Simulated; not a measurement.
# ZnO (P6_3mc): V_O, q = +1

One charge state (+1) of a vacancy in ZnO (P6_3mc), run in a cell of 128 host atoms with 1 O taken out.

Main program and level: unnamed code; plane-wave PAW DFT, PBEsol and HSE06 form with 0.375 exact exchange; relaxation and single points of a defect supercell at fixed charge in a uniform background.

**1. Starting point**

The cell holds 127 atoms: 64 Zn and 63 O. Cell: a = 15.357 Å, b = 15.357 Å, c = 12.301 Å, α = 125.3°, β = 125.3°, γ = 94.3°. It derives from ZnO (space group P6_3mc). Nearest the centre at fractional (0.553, 0.387, 0.500): Zn8 at 1.98 Å, Zn116 at 1.98 Å, Zn86 at 1.98 Å, Zn20 at 1.99 Å, O15 at 3.22 Å, O93 at 3.22 Å, O92 at 3.22 Å, O78 at 3.22 Å. The cell carries charge +1.

The host's dielectric constants go in as inputs: (5.35, 5.35, 5.38) for the electrons alone, (10.39, 10.39, 11.40) with the ions, computed on the host (DFPT, PBEsol).

The cell's shortest repeat is 12.3 Å.

The total moment is held at 1 μB.

**2. Relaxing the atoms, PBEsol**

Each atom starts 0.05 Å or so off its site in a random direction: a symmetric start keeps its symmetry, and would miss off-centre moves and Jahn–Teller distortions. Forces are taken at one point at (¼, ¼, ¼). The cell holds 1 electron fewer than the neutral one, with a uniform background that keeps it neutral on the whole. The electron count is odd, so at least one spin is unpaired; this run locks the moment at 1 μB.

qp1_M1.relax/input.yaml

```yaml
crystal:
  lattice:
    - [-4.87506331, 2.81461911, 5.22188359]
    - [4.87506331, -2.81461911, 5.22188359]
    - [1.6250211, 2.81461911, -5.22188359]
  atoms:
    - { symbol: Zn, position: [0.416613, 0.08328, 0.0] }
    - { symbol: Zn, position: [0.416613, 0.58328, 0.5] }
    - { symbol: Zn, position: [0.916613, 0.08328, 0.5] }
    - { symbol: Zn, position: [0.916613, 0.58328, 0.0] }
    - { symbol: Zn, position: [0.33328, 0.166613, 0.5] }
    - { symbol: Zn, position: [0.33328, 0.666613, 0.0] }
    - { symbol: Zn, position: [0.83328, 0.166613, 0.0] }
    - { symbol: Zn, position: [0.83328, 0.666613, 0.5] }
    - { symbol: O, position: [0.106875, 0.273542, 0.5] }
    - { symbol: O, position: [0.106875, 0.773542, 0.0] }
    - { symbol: O, position: [0.606875, 0.273542, 0.0] }
    - { symbol: O, position: [0.606875, 0.773542, 0.5] }
    - { symbol: O, position: [0.023542, 0.356875, 0.0] }
    - { symbol: O, position: [0.023542, 0.856875, 0.5] }
    - { symbol: O, position: [0.523542, 0.356875, 0.5] }
    - { symbol: O, position: [0.523542, 0.856875, 0.0] }
  supercell: [2, 2, 2]
  defects: [{ vacancy: 89 }]
total_charge: 1
basis:
  ecutwfc: 420
  xc_grid: 2
hamiltonian:
  xc: pbesol
kpoints:
  mp_grid: { grid: [1, 1, 1], shift: [0.25, 0.25, 0.25] }
magnetization:
  spin_polarized: true
  initial_magnetization: 1
  spin_locking: { lock_magnetization: hard }
scf:
  occupations: { method: fixed }
  max_iter: 60
output:
  forces: true
  charged_corrections:
    epsilon: [5.35, 5.35, 5.38]
    static_epsilon: [10.39, 10.39, 11.4]
    defect_position: [0.553438, 0.386771, 0.5]
relax:
  f_tol: 0.02
  max_steps: 60
  random_displacement: { amplitude: 0.05, seed: 12 }
checkpoint:
  write: "../qp1_M1.relax.run"
  compress: false
  write_wavefunctions: true
  write_every: 100000
```

Run with:

```bash
dft run input.yaml --threads 10 --pin off --max-ram 65945MiB --backend cuda --events-out ev --progress --plain --runs-dir out
```

Numbers of over 12 decimals in the logs are rounded to 6 here.

Output:

```text
[... repeated set-up lines and file paths are left out, and long positions are rounded to six places ...]
Engine: dft, x86_64-unknown-linux-gnu
Pseudopotentials: kind: paw
Pseudopotential: Zn, paw, valence charge 12, recommended cutoff 420 eV (normal), Zn.paw
Pseudopotential: O, paw, valence charge 6, recommended cutoff 420 eV (normal), O.paw
Functional definition: PBEsol
  exchange = pbesol_x
  correlation = pbesol_c
device memory: the entry about to start is reckoned to put 12.3 GiB on a device that reports 78.6 GiB free
GPU FFT provider: cuFFT
GPU libraries: cuBLAS 13.8.2, cuFFT 12.4.0, cuSOLVER 12.3.4
Crystal: 127 atoms, lattice volume = 1528.572 Å³
Basis set: ecut = 420 eV, 29931 PW (Γ), exchange–correlation on 216×216×180 points (8 copies of the dense FFT grid, shifted against one another)
Bands: 700, of which v1, the nominal top of the filled ones, is band 573 counted from 1 (572 counted from 0)
Symmetry: 1 space group operations
k-points: 1
Non-local potential: Zn, projectors of the file, l = 0: 2, l = 1: 2, l = 2: 3, l = 3: 1
Non-local potential: O, projectors of the file, l = 0: 2, l = 1: 2, l = 2: 1
PAW form: soft (Blöchl's): semilocal exchange-correlation on the pseudo side does not see the compensation charge
PAW frozen core: Zn, regenerated for the run's functional, and the local potential with it (the file was generated under x = pbe(κ = 0.804, μ = 0.219515), c = pbe(β = 0.066725))
PAW frozen core: O, regenerated for the run's functional, and the local potential with it (the file was generated under x = pbe(κ = 0.804, μ = 0.219515), c = pbe(β = 0.066725))
PAW one-centre angular grid: Zn, 590 points (default); XC on 64 Gauss nodes
PAW one-centre angular grid: O, 110 points (default); XC on 64 Gauss nodes
Initial density: superposition of atomic densities (chi_scale 0.1, normalization cell, long waves kept (reshape's long-wave potential 0.40 eV rms))
Starting moments: Σ|m| = 1 μB on 127 of 127 sites
Initial wavefunctions: pseudopotential atomic-orbital guess
GPU buffer pool allocated for 1049760 grid points (all kernels)
GPU transforms: local potential and band sums: pruned to the plane-wave sphere, on 108×108×81
Functional: x = pbesol(κ = 0.804, μ = 0.123457), c = pbesol(β = 0.046)
SCF iter   1: F=—  HF=-245370.898573 eV  |F-HF|=—  |Δ(HF+E_count)|=         —  Δρ=5.22e-2 (↑5.11e-2 ↓5.22e-2)  dr2=8.83e1  dr2_m=3.57e-2  M=1.000 μB ∫|m|=1.054 μB  β_m=0.30  ethr=3.10e-3  ⟨swp⟩=5.0  Hψ=3962  notcnv=0  defer=250
preconditioner: auto → Resta (q_TF=auto, 2.600 Å⁻¹)  ε∞=6.5  [insulator: Δε(μ)=0.097 eV  Ē_g=13.686 eV  n_scr=472 (ndim 8)  ℏωp=32.1 eV  f_vac=0.000  ε∞_Penn≈6.5]
spin=Collinear: Resta preconditioning applied to the charge; magnetization (m = ρ↑ − ρ↓) channel mixes plain (no charge-response kernel on spin).
SCF iter   2: F=—  HF=-245348.632540 eV  |F-HF|=—  |Δ(HF+E_count)|=    2.23e1  Δρ=2.70e-2 (↑2.63e-2 ↓2.70e-2)  dr2=2.62e1  dr2_m=1.86e-2  M=1.000 μB ∫|m|=1.064 μB  β_m=0.42  ethr=3.10e-3  ⟨swp⟩=2.0  Hψ=2556  notcnv=0  defer=246
SCF iter   3: F=—  HF=-245340.733904 eV  |F-HF|=—  |Δ(HF+E_count)|=    7.90e0  Δρ=1.00e-2 (↑9.77e-3 ↓1.00e-2)  dr2=4.78e0  dr2_m=4.33e-3  M=1.000 μB ∫|m|=1.079 μB  β_m=0.55  ethr=2.29e-3  ⟨swp⟩=3.0  Hψ=2279  notcnv=0  defer=251
SCF iter   4: F=—  HF=-245339.321459 eV  |F-HF|=—  |Δ(HF+E_count)|=    1.41e0  Δρ=2.59e-3 (↑2.59e-3 ↓2.57e-3)  dr2=3.07e-1  dr2_m=1.61e-4  M=1.000 μB ∫|m|=1.092 μB  β_m=0.78  ethr=4.17e-4  ⟨swp⟩=2.0  Hψ=2184  notcnv=0  defer=251
SCF iter   5: F=—  HF=-245339.596487 eV  |F-HF|=—  |Δ(HF+E_count)|=   2.75e-1  Δρ=9.15e-4 (↑8.90e-4 ↓9.15e-4)  dr2=3.94e-2  dr2_m=1.57e-5  M=1.000 μB ∫|m|=1.092 μB  β_m=0.68  ethr=2.68e-5  ⟨swp⟩=2.0  Hψ=2551  notcnv=0  defer=251
SCF iter   6: F=—  HF=-245339.594832 eV  |F-HF|=—  |Δ(HF+E_count)|=   1.65e-3  Δρ=4.02e-4 (↑3.91e-4 ↓4.02e-4)  dr2=8.07e-3  dr2_m=3.38e-6  M=1.000 μB ∫|m|=1.091 μB  β_m=0.65  ethr=3.44e-6  ⟨swp⟩=2.5  Hψ=2308  notcnv=0  defer=251
SCF iter   7: F=—  HF=-245339.599082 eV  |F-HF|=—  |Δ(HF+E_count)|=   4.25e-3  Δρ=1.71e-4 (↑1.67e-4 ↓1.71e-4)  dr2=1.73e-3  dr2_m=6.96e-7  M=1.000 μB ∫|m|=1.091 μB  β_m=0.82  ethr=7.05e-7  ⟨swp⟩=2.0  Hψ=2219  notcnv=0  defer=251
SCF iter   8: F=—  HF=-245339.601083 eV  |F-HF|=—  |Δ(HF+E_count)|=   2.00e-3  Δρ=1.23e-4 (↑1.19e-4 ↓1.23e-4)  dr2=6.94e-4  dr2_m=2.51e-7  M=1.000 μB ∫|m|=1.090 μB  β_m=0.65  ethr=1.51e-7  ⟨swp⟩=2.0  Hψ=2304  notcnv=0  defer=251
SCF iter   9: F=—  HF=-245339.601005 eV  |F-HF|=—  |Δ(HF+E_count)|=   7.86e-5  Δρ=2.43e-5 (↑2.40e-5 ↓2.43e-5)  dr2=2.67e-5  dr2_m=6.26e-8  M=1.000 μB ∫|m|=1.090 μB  β_m=0.83  ethr=6.06e-8  ⟨swp⟩=2.0  Hψ=2303  notcnv=0  defer=251
SCF iter  10: F=-245339.601031 eV  HF=-245339.601035 eV  |F-HF|=4.16e-6  |Δ(HF+E_count)|=   3.05e-5  Δρ=1.16e-5 (↑1.12e-5 ↓1.16e-5)  dr2=6.19e-6  dr2_m=4.35e-9  M=1.000 μB ∫|m|=1.090 μB  ethr=8.73e-10  ⟨swp⟩=3.0  Hψ=3674  notcnv=0
SCF 1 converged in 10 iterations: F = -245339.601031 eV  dr2 = 6.19e-6
  greatest PAW one-centre occupation: 0.988 electrons in one spin orbital (limit 2), on the Zn atom at site 85 (counted from 0), in its partial waves of l = 2
relax step   1: F+E_penalty+E_count = -245339.60103106 eV  Δ(F+E_penalty+E_count) = +0.000e0 eV  max|allowed force component| = 1.139e0 eV/Å  Δτ_max = 0.0000 Å  (10 SCF iters, dr2 threshold 1.00e-5 eV, accepted)
[... the SCF cycles and remarks between the steps are left out from here to the last step ...]
relax step   2: F+E_penalty+E_count = -245340.75078539 eV  Δ(F+E_penalty+E_count) = -1.150e0 eV  max|allowed force component| = 7.429e-1 eV/Å  Δτ_max = 0.0387 Å  (6 SCF iters, dr2 threshold 8.11e-5 eV, accepted)
relax step   3: F+E_penalty+E_count = -245341.63072911 eV  Δ(F+E_penalty+E_count) = -8.799e-1 eV  max|allowed force component| = 6.492e-2 eV/Å  Δτ_max = 0.1147 Å  (7 SCF iters, dr2 threshold 3.45e-5 eV, accepted)
relax step   4: F+E_penalty+E_count = -245341.63489160 eV  Δ(F+E_penalty+E_count) = -4.162e-3 eV  max|allowed force component| = 2.711e-2 eV/Å  Δτ_max = 0.0285 Å  (8 SCF iters, accepted)
SCF iter   1: F=—  HF=-245341.632236 eV  |F-HF|=—  |Δ(HF+E_count)|=         —  Δρ=3.38e-4 (↑3.30e-4 ↓3.38e-4)  dr2=4.62e-3  dr2_m=1.75e-5  M=1.000 μB ∫|m|=1.061 μB  β_m=0.30  ethr=3.17e-6  ⟨swp⟩=5.0  Hψ=3168  notcnv=0  defer=251
SCF iter   2: F=—  HF=-245341.631262 eV  |F-HF|=—  |Δ(HF+E_count)|=   9.74e-4  Δρ=2.30e-4 (↑2.26e-4 ↓2.30e-4)  dr2=2.19e-3  dr2_m=7.75e-6  M=1.000 μB ∫|m|=1.061 μB  β_m=0.60  ethr=4.04e-7  ⟨swp⟩=2.0  Hψ=1548  notcnv=0  defer=251
SCF iter   3: F=—  HF=-245341.633217 eV  |F-HF|=—  |Δ(HF+E_count)|=   1.96e-3  Δρ=2.72e-5 (↑2.72e-5 ↓2.65e-5)  dr2=3.29e-5  dr2_m=4.69e-8  M=1.000 μB ∫|m|=1.061 μB  β_m=0.55  ethr=1.91e-7  ⟨swp⟩=2.0  Hψ=2180  notcnv=0  defer=246
SCF iter   4: F=—  HF=-245341.635506 eV  |F-HF|=—  |Δ(HF+E_count)|=   2.29e-3  Δρ=1.18e-5 (↑1.11e-5 ↓1.18e-5)  dr2=7.53e-6  dr2_m=2.12e-8  M=1.000 μB ∫|m|=1.061 μB  β_m=0.69  ethr=2.87e-9  ⟨swp⟩=2.0  Hψ=2231  notcnv=0  defer=242
SCF iter   5: F=—  HF=-245341.635511 eV  |F-HF|=—  |Δ(HF+E_count)|=   5.16e-6  Δρ=7.53e-6 (↑7.53e-6 ↓7.42e-6)  dr2=3.17e-6  dr2_m=3.86e-9  M=1.000 μB ∫|m|=1.061 μB  β_m=0.62  ethr=6.57e-10  ⟨swp⟩=2.0  Hψ=2303  notcnv=0  defer=242
SCF iter   6: F=—  HF=-245341.635511 eV  |F-HF|=—  |Δ(HF+E_count)|=   4.21e-7  Δρ=1.77e-6 (↑1.51e-6 ↓1.77e-6)  dr2=3.69e-7  dr2_m=1.69e-9  M=1.000 μB ∫|m|=1.061 μB  β_m=0.73  ethr=2.77e-10  ⟨swp⟩=2.0  Hψ=2303  notcnv=0  defer=242
SCF iter   7: F=-245341.635511 eV  HF=-245341.635511 eV  |F-HF|=4.09e-8  |Δ(HF+E_count)|=   1.44e-8  Δρ=1.03e-6 (↑8.70e-7 ↓1.03e-6)  dr2=9.77e-8  dr2_m=3.98e-10  M=1.000 μB ∫|m|=1.061 μB  ethr=8.73e-12  ⟨swp⟩=3.5  Hψ=3573  notcnv=0
SCF 5 converged in 7 iterations: F = -245341.635511 eV  dr2 = 9.77e-8
relax step   5: F+E_penalty+E_count = -245341.63551053 eV  Δ(F+E_penalty+E_count) = -6.189e-4 eV  max|allowed force component| = 6.720e-3 eV/Å  Δτ_max = 0.0166 Å  (7 SCF iters, accepted)
NSCF: frozen V_eff on 1 k-points
the band table was solved once a step of the walk had ended and its energy, with any forces and stress, was formed, with the checks that follow a solve (5817 applications of the Hamiltonian). They found nothing against the state; [...]
SCF converged after 7 iterations
Stability checked in part: among states of this total moment the steps that led to this state did not find it unstable. No probe was made; neither looks for a lower state of another moment (fixed_total_moment; see scf.lower_state_search)
Magnetization: 1.0000 μB (573.0000 up, 572.0000 down)
Absolute magnetization: 1.0753 μB (∫|ρ↑−ρ↓|, with the PAW one-centre terms)
Spin contamination: 0.0021 ħ² per cell (⟨S²⟩ above its minimum at these occupations)
Per-site moments (μB) at R_I (Å): [(0.000250562, 0.811653), (0.000338188, 0.811550), (0.000395385, 0.811232), [... 124 left out ...]
Free energy (F): -245341.635511 eV
Harris-Foulkes:  -245341.635511 eV  (|F-HF|=4.09e-8)
Internal energy: -245341.635511 eV  (E = F + TS)
E sigma→0 (E₀):  -245341.635511 eV
Fermi energy:    7.834472 (↑ 7.834472, ↓ 6.851881) eV
--- Per-component energies (eV) ---
  E_band       = 1789.044978
  E_kinetic    = 19332.708719
  E_local      = -128767.829691  (includes V_loc(G=0)·N_el)
  E_nonlocal   = 42756.530768
  E_hartree    = 52818.988390
  E_xc         = -13189.641532
  E_vxc        = -9147.813967  (∫ρ·V_xc dr)
  E_paw        = -124466.806433  (= ΣΔE_a)
  E_vpaw       = -28022.634074  (= ΣTr[D̂ρ^β])
  E_aug_tail   = 0.132029  (compensation charges beyond the density's cutoff)
  E_ewald      = -93878.971612
  E_core_change = 53.253853  (= ΣΔE_core)
  E_smearing   = -0.000000  (= −TS)
  E_closure    = -0.000000  (closes the sum)
  E_deformation_potential = 13.947292  (in the stress; not in F)
  Σ components = -245341.635511   (vs F -245341.635511, Δ=0.00e0)
--- Forces (eV/Å), atoms counted from 1 ---
  atom   1  Zn    -0.00079094    -0.00047799    -0.00013151
  atom   2  Zn    -0.00036171     0.00054616     0.00085269
  [... 5 atoms left out ...]
  atom   8  Zn     0.00266100     0.00060825    -0.00096331
  [... 6 atoms left out ...]
  atom  15  O     -0.00029751    -0.00065499    -0.00037697
  [... 4 atoms left out ...]
  atom  20  Zn    -0.00003488    -0.00031228    -0.00671960
  [... 57 atoms left out ...]
  atom  78  O     -0.00039801    -0.00056439     0.00026897
  [... 7 atoms left out ...]
  atom  86  Zn     0.00281773    -0.00098716    -0.00158234
  [... 5 atoms left out ...]
  atom  92  O     -0.00040072     0.00004788     0.00062812
  atom  93  O      0.00025589     0.00051254    -0.00062513
  [... 1 atom left out ...]
  atom  95  O     -0.00095612     0.00041819    -0.00071049
  [... 20 atoms left out ...]
  atom 116  Zn     0.00070646    -0.00160801    -0.00091891
  [... 9 atoms left out ...]
  atom 126  O      0.00040155     0.00047221     0.00064617
  [... 1 atom left out ...]
  max |Σ_I F_I| component: 1.92e-5 eV/Å
--- Charged-cell corrections in eV (Makov–Payne, q = +1.000 e, ε = [10.390, 10.390, 11.400]) ---
  F (periodic)     = -245341.635511  (uncorrected; the corrections below are reported, never added to it)
  E_corr1          = +0.167993  (monopole, q²α_M/2ε̄L, of the cell on which ε is isotropic)
  F Makov-Payne    = -245341.467518  (F + E_corr1; no measured alignment; for a localised charge, not one spread in a band: unchecked)
  no potential alignment in this run, which stands beside a crystal: run the host's input off dft write-host-input, and read the two finished runs by dft place-levels (neither reads a slab, a wire or a sheet, whose cell leaves a vacuum)
--- Band table (eV) ---
  k-point 0 ↑: bands = ["-10.9671", "-10.9211", "-10.8194", "-10.8165", [... 692 left out ...] "16.6948", "16.9024", "17.0182", "17.0675"]
  k-point 0 ↓: bands = ["-10.9492", "-10.9098", "-10.8020", "-10.7953", [... 692 left out ...] "16.7303", "16.9257", "17.0298", "17.0753"]
--- Relaxed structure (5 steps of the walk, 5 accepted, 0 SCFs on fresh bases) ---
  F+E_penalty+E_count = -245341.63551053 eV   max|allowed force component| = 6.720e-3 eV/Å
  atoms:
    - { symbol: Zn, position: [0.207202, 0.039665, -0.002095] }
    - { symbol: Zn, position: [0.207050, 0.291799, 0.250259] }
    [... 5 atoms left out ...]
    - { symbol: Zn, position: [0.407329, 0.329776, 0.233428] }
    [... 6 atoms left out ...]
    - { symbol: O, position: [0.262500, 0.179064, 0.250002] }
    [... 4 atoms left out ...]
    - { symbol: Zn, position: [0.451217, 0.284518, 0.500147] }
    [... 57 atoms left out ...]
    - { symbol: O, position: [0.511552, 0.428109, 0.250507] }
    [... 7 atoms left out ...]
    - { symbol: Zn, position: [0.674646, 0.329209, 0.500094] }
    [... 5 atoms left out ...]
    - { symbol: O, position: [0.512550, 0.179172, 0.500120] }
    - { symbol: O, position: [0.512642, 0.429205, 0.750284] }
    [... 1 atom left out ...]
    - { symbol: O, position: [0.761100, 0.428020, 0.500123] }
    [... 20 atoms left out ...]
    - { symbol: Zn, position: [0.673993, 0.596454, 0.766781] }
    [... 9 atoms left out ...]
    - { symbol: O, position: [0.761180, 0.677731, 0.749767] }
    [... 1 atom left out ...]
```

It took 14 s on 1 × NVIDIA H100 80GB HBM3 with 10 threads of AMD EPYC 7R13 (Zen 3), shared host; peak memory 3.7 GiB.

The steps of the relaxation:

| step | energy less that of the first step (eV) | largest force component (eV/Å) |
| --- | --- | --- |
| 1 | 0.0000 | 1.1391 |
| 2 | -1.1498 | 0.7429 |
| 3 | -2.0297 | 0.0649 |
| 4 | -2.0339 | 0.0271 |
| 5 | -2.0345 | 0.0067 |

The atoms that moved most (Å, from the sites as typed, ahead of the random displacement, the mean shift of all atoms taken out):

| atom | dx | dy | dz | length |
| --- | --- | --- | --- | --- |
| Zn20 | 0.000 | 0.000 | -0.148 | 0.148 |
| Zn86 | -0.118 | 0.068 | 0.042 | 0.143 |
| Zn8 | 0.002 | -0.126 | 0.041 | 0.133 |
| Zn116 | 0.111 | 0.061 | 0.041 | 0.133 |
| O27 | 0.002 | -0.001 | 0.025 | 0.025 |
| Zn82 | -0.001 | 0.018 | -0.012 | 0.022 |
| Zn3 | -0.016 | -0.008 | -0.012 | 0.022 |
| Zn5 | 0.004 | -0.016 | -0.012 | 0.021 |

The largest force component ends at 0.0067 eV/Å, within the tolerance of 0.02 eV/Å. The energy fell by 2.03 eV, counted from the randomly displaced start.

The atoms nearest to the centre after the run:

| atom | distance (Å) |
| --- | --- |
| Zn8 | 2.109 |
| Zn116 | 2.110 |
| Zn86 | 2.119 |
| Zn20 | 2.137 |
| O95 | 3.203 |
| O15 | 3.203 |
| O92 | 3.204 |
| O78 | 3.204 |
| O93 | 3.204 |
| O126 | 3.205 |
| Zn112 | 3.233 |
| O11 | 3.242 |
| O12 | 3.243 |
| O106 | 3.243 |
| O73 | 3.243 |
| O120 | 3.244 |

(Continued in part 2 of 3.)

[Logs are printed without paths, hosts, clocks, repeated set-up lines and the standing remarks that a program may print on its own settings, such as how far it seeks lower states.]

[Hosts, paths, dates, database ids (printed as entryN), source tags and the programs' standing remarks are cut or masked in the printed files.]

[A defect's name tells the site on which it was built; relaxed atoms can leave that site.]

[For some hosts the program warned that the k-mesh of the response run may be too coarse for force constants and the static dielectric constant; such warnings are not shown here.]
